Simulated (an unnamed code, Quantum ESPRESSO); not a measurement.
## SrO: vibrational entropy S against temperature, fitted and tested on a withheld row

The database entry behind the starting cell differs from later determinations by our own check (about 0.5 % short), so it need not match the best structure at ambient conditions.

System: SrO, 1 Sr and 1 O in the cell, space group Fm-3m. Cell as run: a = 3.582, b = 3.582, c = 3.582 Å, angles 60.0, 60.0, 60.0°, 2 atoms.

Method: DFT LDA, scalar-relativistic, plane waves, GBRV ultrasoft pseudopotentials (Quantum ESPRESSO 7.5). Settings shared by all rows: cutoff 45 Ry, 8×8×8 k-mesh, fixed occupations, 4×4×4 q-mesh, acoustic sum rule “simple”, DOS mesh 15×15×15. QE GBRV and the unnamed code, PAW differ by 1.4 cm⁻¹ in the root mean square and by 2.4 cm⁻¹ at most, 0.5 % of the highest mode compared (acoustic modes at Γ left out; ph.x's values are those before the sum rule); the two use different potentials, and the cell was not relaxed for the second set. These are harmonic frequencies at zero temperature: anharmonic shifts and linewidths and thermal expansion are left out.

Harmonic thermodynamic functions per atom, summed over the density of states scaled to three modes an atom; melting is ignored.

Computed values, one withheld:

```csv
temperature (K),vibrational entropy S (J/mol-atom/K)
0,0.00
50,1.60
100,7.04
200,18.22
300,26.79
400,?
500,38.66
600,43.05
700,46.80
800,50.06
900,52.96
1000,55.56
```

Q: What vibrational entropy S should the row at temperature = 400 K hold? Fit a suitable law to the other rows.

**Law.** At high temperature the harmonic entropy is S = 3R [ln(T/θ₀) + 1] + b/T², with kθ₀ the geometric mean of ħω, so S − 3R ln T is a straight line in 1/T² (3R = 24.943 J/(mol K), T in K). Only rows from 300 K up are used. In symbols, S − 3R ln T = c0 + c1 (10⁴/T²), with vibrational entropy S in J/mol-atom/K.

**Fit.** Least squares on 7 rows: the means are 0.0338953 for 10⁴/T² and -116.441 for S − 3R ln T; the sums about the means are Sxx = 0.00758787 and Sxy = 0.0946901. So c1 = Sxy/Sxx = 12.4791 and c0 = -116.441 − c1 × 0.0338953 = -116.864.

```
temperature (K)    10⁴/T²  S − 3R ln T  computed     fit  computed − fit
            300   0.11111    -115.4817     26.79  26.794          -0.004
            500      0.04    -116.3535     38.66  38.649           0.011
            600  0.027778    -116.5112     43.05  43.044           0.006
            700  0.020408    -116.6062     46.80  46.797           0.003
            800  0.015625    -116.6769     50.06  50.068          -0.008
            900  0.012346    -116.7149     52.96  52.965          -0.005
           1000      0.01    -116.7429     55.56  55.564          -0.004
```

The intercept is 3R (1 − ln θ₀), so θ₀ = exp(1 − c0/3R) = 294 K, or 205 cm⁻¹.

**Prediction.** At temperature = 400 K, 10⁴/T² = 0.0625, the fit gives S − 3R ln T = -116.0841, so the law predicts 33.363 J/mol-atom/K. The computed value is 33.37 J/mol-atom/K, within one unit of its last digit of the prediction. The row lies between fitted rows, so this is an interpolation.

Wall times in the study that this comes from, which may hold more runs than are used here (LDA, SrO, 2 atoms, k-mesh 8×8×8, cutoff 45 Ry), on shared hosts:

| program | run | q-mesh | hardware | wall time |
| --- | --- | --- | --- | --- |
| Quantum ESPRESSO's pw.x | SCF | – | 2 MPI ranks of AMD EPYC 9R14 (Zen 4) | 8.2 s |
| Quantum ESPRESSO's ph.x | phonons by linear response | 4×4×4 | 2 MPI ranks of AMD EPYC 9R14 (Zen 4) | 16 min |
| Quantum ESPRESSO's matdyn.x | phonon density of states | 4×4×4 | 1 thread of AMD EPYC 9R14 (Zen 4) | 5.5 s |

Each time is that of one step. Some steps read the files of earlier runs, which need not all be listed here.

[Host names and launcher messages were left out of these logs when they were recorded.]

[Logs are printed without paths, hosts, clocks, repeated set-up lines and the standing remarks that a program may print on its own settings, such as how far it seeks lower states.]

[Hosts, paths, dates, database ids (printed as entryN), source tags and the programs' standing remarks are cut or masked in the printed files.]
